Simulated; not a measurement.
# InSe (P-6m2): how G0W0 depends on its starting point, part 2 of 2

One-shot GW is not self-consistent; how far does the start matter for InSe (P-6m2)?

G0W0 on several functionals, plane waves, PAW. Known limits of the many-body steps: not at the basis limit; no spin-orbit coupling.

So far. Step 2 (G0W0 on LDA): The gap on the mesh goes from 0.50 eV to 1.45 eV, a correction of +0.95 eV. The program marks an edge row as in doubt. Between the two edge states, bare exchange in place of the xc potential would open the gap by 4.92 eV, and correlation takes back 3.97 eV.

In doubt: masses and optical values from hybrid runs of this build are listed as unsure (steps 3, 4), which bears on the screening that GW takes from such a start.

### Step 3. G0W0 on HSE06

The same correction from a different start measures what one shot leaves open.

This step: G0W0 on HSE06, plane waves, PAW; PAW set soft_1.

Contents of input.yaml:

```yaml
crystal:
  lattice:
    - [4.0473293151, 0.0, 0.0]
    - [-2.0236646576, 3.5050900044, 0.0]
    - [0.0, 0.0, 18.05206491]
  atoms:
    - { symbol: In, position: [0.0, 0.0, 0.57739368] }
    - { symbol: In, position: [0.0, 0.0, 0.42260632] }
    - { symbol: In, position: [0.33333333, 0.66666667, 0.92260951] }
    - { symbol: In, position: [0.33333333, 0.66666667, 0.07739049] }
    - { symbol: Se, position: [0.66666667, 0.33333333, 0.85300007] }
    - { symbol: Se, position: [0.66666667, 0.33333333, 0.14699993] }
    - { symbol: Se, position: [0.33333333, 0.66666667, 0.64701572] }
    - { symbol: Se, position: [0.33333333, 0.66666667, 0.35298428] }
kpoints:
  mp_grid: { grid: [6, 6, 2] }
hamiltonian:
  xc: hse06
  pseudopotentials: { kind: paw, paw: { folder: soft_1 } }
scf:
  occupations: { method: fixed }
gw:
  n_empty_bands: 496
  ecut_chi: 90
  qp_bands: [v2, c2]
  qp_kpoints: band_edges
  screening: { model: contour_deformation }
```

The run is started by

```console
> dft run input.yaml --threads 3 --pin off --max-ram 92160MiB --backend cuda --events-out ev --progress --plain --runs-dir out --devices 1 --max-vram 13GiB
```

Numbers of over 12 decimals in the logs are rounded to 6 here.

Log:

```text
GPUs: using 1 of 1 available (devices: 1).
[...]
davidson cushion auto → on  (no smearing: the cushion is to keep the highest requested band from converging to the state above it; pin scf.eigensolver.cushion to override)
[...]
GPU FFT provider: cuFFT
GPU libraries: cuBLAS 13.8.2, cuFFT 12.4.0, cuSOLVER 12.3.4
Crystal: 8 atoms, lattice volume = 256.091 Å³
Basis set: ecut = 420 eV, 4981 PW (Γ)
Bands: 70, of which v1, the nominal top of the filled ones, is band 58 counted from 1 (57 counted from 0)
Symmetry: 12 space group operations
[...]
k-points: 14 of 72 (time reversal used)
[...]
GPU buffer pool allocated for 112500 grid points (all kernels)
[...]
SCF iter   1: F=—  HF=-44276.995970 eV  |F-HF|=—  |Δ(HF+E_count)|=         —  Δρ=4.77e-2  dr2=2.75e1  ethr=1.00e-1  ⟨swp⟩=5.1  Hψ=2822  notcnv=0
[...]
SCF iter  11: F=-44272.176943 eV  HF=-44272.176945 eV  |F-HF|=2.49e-6  |Δ(HF+E_count)|=   1.89e-5  Δρ=3.54e-5  dr2=3.79e-6  ethr=7.46e-8  ⟨swp⟩=4.0  Hψ=2945  notcnv=0
SCF 1 stopped early in 11 iterations: F = -44272.176943 eV  dr2 = 3.79e-6
[...]
GPU FFT provider: cuFFT
GPU libraries: cuBLAS 13.8.2, cuFFT 12.4.0, cuSOLVER 12.3.4
[...]
GPU buffer pool allocated for 112500 grid points (all kernels)
[...]
Free energy (F): -44294.232939 eV
Frozen-core exchange: fock
[...]
Internal energy: -44294.232939 eV  (E = F + TS)
E sigma→0 (E₀):  -44294.232939 eV
Fermi energy:    5.354912 eV
[...]
--- Band table (eV; the first three rows and the last of 14) ---
  k-point 0: bands = [... 54 lower, 4.3028, 4.3028, 4.3908, 5.3549, 6.8252, 7.6157, 8.3717, 8.4385, ... 1 higher]
  k-point 1: bands = [... 54 lower, 4.2853, 4.2853, 4.8305, 4.8421, 7.2583, 7.2742, 8.4109, 8.4199, ... 1 higher]
  k-point 2: bands = [... 54 lower, 3.9448, 4.0188, 4.6359, 5.2159, 7.9865, 8.3771, 9.0098, 9.1535, ... 1 higher]
  k-point 13: bands = [... 54 lower, 3.2949, 3.3713, 3.7282, 3.8005, 8.0530, 8.0970, 8.8531, 8.9264, ... 1 higher]
  guard bands above this table: 7 of the run's 70 bands. The solve was not asked for them (output.publish_guard_bands: true or output.eigenvalues: true publishes all)
[...]
0    57      4.3908   -14.9736     1.3715   -13.2554  0.7787     4.0422     4.0441  root
     0    58      5.3549   -16.2803     1.1429   -14.8830  0.7853     5.0998     5.1005  root
     0    59      6.8252    -9.4790    -3.0941   -12.7543  0.8124     7.0067     7.0064  root
     0    60      7.6157   -10.2078    -3.2867   -13.7566  0.8010     7.8785     7.8778  root
     1    57      4.8305   -15.4049     1.1625   -13.9429  0.7838     4.5298     4.5310  root
     1    58      4.8421   -15.4165     1.1651   -13.9515  0.7837     4.5410     4.5422  root
     1    59      7.2583   -10.0915    -3.1028   -13.4156  0.8059     7.4800     7.4796  root
     1    60      7.2742   -10.1170    -3.1034   -13.4422  0.8057     7.4964     7.4960  root
[...]
13    57      3.7282   -14.8539     1.2764   -13.2112  0.7858     3.3599     3.3619  root
    13    58      3.8005   -15.2518     1.3452   -13.5686  0.7831     3.4609     3.4626  root
    13    59      8.0530    -6.5562    -3.2039    -9.8198  0.8087     8.1127     8.1127  root
    13    60      8.0970    -6.6009    -3.2093    -9.8743  0.8076     8.1613     8.1612  root
```

Run time: 2.4 min. Hardware: 1 × NVIDIA H100 80GB HBM3 (shared by 6 runs) with 3 threads of AMD EPYC 7R13 (Zen 3), shared host; peak memory 3.6 GiB.

This step gave:

```yaml
bands_summed: 554
rpa_eps_infinity_on_this_mesh_eigenvalues: 4.299, 5.732, 5.732
plane_waves_in_the_screening_matrix: 501
q_points_in_the_mesh: 72
g0w0_gap_on_the_mesh: 1.906 eV
k_of_the_valence_top: 0, 0, 0
k_of_the_conduction_bottom: 0, 0, 0
starting_gap_on_the_mesh: 1.470 eV
z_at_the_valence_top: 0.7853
z_at_the_conduction_bottom: 0.8124
least_direct_g0w0_gap_on_the_computed_points: 1.906 eV
```

Against the run with 6×6×2 mesh, 496 empty bands, screening to 90 eV, PAW set soft_1 files on LDA, the gap moves by +0.46 eV, while the start moved by +0.97 eV.

### Step 4. G0W0 on PBE0

This step: G0W0 on PBE0, plane waves, PAW; PAW set soft_1.

input.yaml, as its differences from that of step 3:

```diff
@@ -17,3 +17,3 @@
 hamiltonian:
-  xc: hse06
+  xc: pbe0
   pseudopotentials: { kind: paw, paw: { folder: soft_1 } }
```

Log:

```text
GPUs: using 1 of 1 available (devices: 1).
[...]
GPU FFT provider: cuFFT
GPU libraries: cuBLAS 13.8.2, cuFFT 12.4.0, cuSOLVER 12.3.4
Crystal: 8 atoms, lattice volume = 256.091 Å³
Basis set: ecut = 420 eV, 4981 PW (Γ)
Bands: 70, of which v1, the nominal top of the filled ones, is band 58 counted from 1 (57 counted from 0)
Symmetry: 12 space group operations
[...]
k-points: 14 of 72 (time reversal used)
[...]
1    59      7.5485   -10.0106    -3.0637   -13.0852  0.8209     7.5595     7.5595  root
     1    60      7.5644   -10.0353    -3.0643   -13.1111  0.8207     7.5759     7.5759  root
[...]
13    57      3.3631   -14.8624     1.1816   -13.5727  0.8029     3.2549     3.2550  root
    13    58      3.4379   -15.2622     1.2496   -13.9284  0.8003     3.3537     3.3538  root
    13    59      8.3728    -6.5250    -3.1119    -9.4713  0.8233     8.2073     8.2070  root
    13    60      8.4173    -6.5701    -3.1167    -9.5261  0.8223     8.2569     8.2566  root
[key lines of the parts left out:]
Free energy (F): -44291.158562 eV
Fermi energy:    5.019816 eV
```

The job ended after 3.2 min (1 × NVIDIA H100 80GB HBM3 (shared by 6 runs) with 3 threads; peak memory 3.5 GiB; 4.3 min of CPU time).

This step gave:

```
bands summed                                 : 554
RPA ε∞ on this mesh (eigenvalues)            : 3.897, 5.135, 5.135
plane waves in the screening matrix          : 501
G0W0 gap on the mesh                         : 2.076 eV
k of the valence top                         : 0, 0, 0
k of the conduction bottom                   : 0, 0, 0
starting gap on the mesh                     : 2.080 eV
least direct G0W0 gap on the computed points : 2.076 eV
```

Against the run with 6×6×2 mesh, 496 empty bands, screening to 90 eV, PAW set soft_1 files on HSE06, the gap moves by +0.17 eV, while the start moved by +0.61 eV.

### Step 5. The starts together

All on the 6×6×2 mesh with 496 empty bands and screening to 90 eV. Times are wall times on 1 × NVIDIA H100 80GB HBM3 (shared by 6 runs) with 3 threads of AMD EPYC 7R13 (Zen 3), shared host, good to a factor of about two.

```tsv
start	starting gap (eV)	shift (eV)	G0W0 gap (eV)	RPA ε∞ (harmonic mean)	Z (valence, conduction)	time
LDA	0.50	+0.95	1.45	8.86	0.74, 0.77	76 s
HSE06	1.47	+0.44	1.91	5.16	0.79, 0.81	2.4 min
PBE0	2.08	−0.005	2.08	4.64	0.80, 0.83	3.2 min
```

How the two edges are built up, in eV (the quasiparticle level is the starting level plus Σx plus Σc less Vxc):

```tsv
run	edge	start	Σx	Σc	Vxc	Z	QP
LDA	valence top	5.49	-16.27	1.09	-14.91	0.74	5.23
LDA	conduction bottom	5.99	-10.01	-2.89	-13.58	0.77	6.67
HSE06	valence top	5.35	-16.28	1.14	-14.88	0.79	5.10
HSE06	conduction bottom	6.83	-9.48	-3.09	-12.75	0.81	7.01
PBE0	valence top	5.02	-16.30	1.08	-15.21	0.80	5.01
PBE0	conduction bottom	7.10	-9.44	-3.05	-12.47	0.83	7.09
```

For a hybrid start, Vxc holds its share of exact exchange.

### Step 6. Summary of results

```
G0W0@LDA     : 1.45 eV (start 0.50 eV)
G0W0@HSE06   : 1.91 eV (start 1.47 eV)
G0W0@PBE0    : 2.08 eV (start 2.08 eV)
known limits : not at the basis limit; no spin-orbit coupling
```

What this shows: The starting gaps span 1.58 eV and the G0W0 gaps 0.63 eV. Between LDA and PBE0, 0.63 eV of the 1.58 eV survives, 40 %. The smallest correction, −0.005 eV, is on PBE0, the start nearest to reproducing itself. Bands and cutoff are finite, so the gap is not at the basis limit. The miss can reach some tenths of an eV and take either sign; the mesh is an error of its own. The program warns that the mesh is coarse for exact exchange, which bears on the hybrid start's gap. The many-body steps are scalar-relativistic: spin-orbit coupling is not in them. The program marks a band-edge row as in doubt, so the gap is less sure than its digits.

[Paths, hosts, dates, memory and timing lines, banners, echoed tables and standing remarks are left out of the program output.]

[Logs are printed without paths, hosts, clocks, repeated set-up lines and the standing remarks that a program may print on its own settings, such as how far it seeks lower states.]

[Runs of the session that timed out or met a known fault of the program may be left out.]

[Cells called generated may have been cut or substituted from an entry of the Crystallography Open Database or the Materials Project.]

[Hosts, paths, dates, database ids (printed as entryN), source tags and the programs' standing remarks are cut or masked in the printed files.]
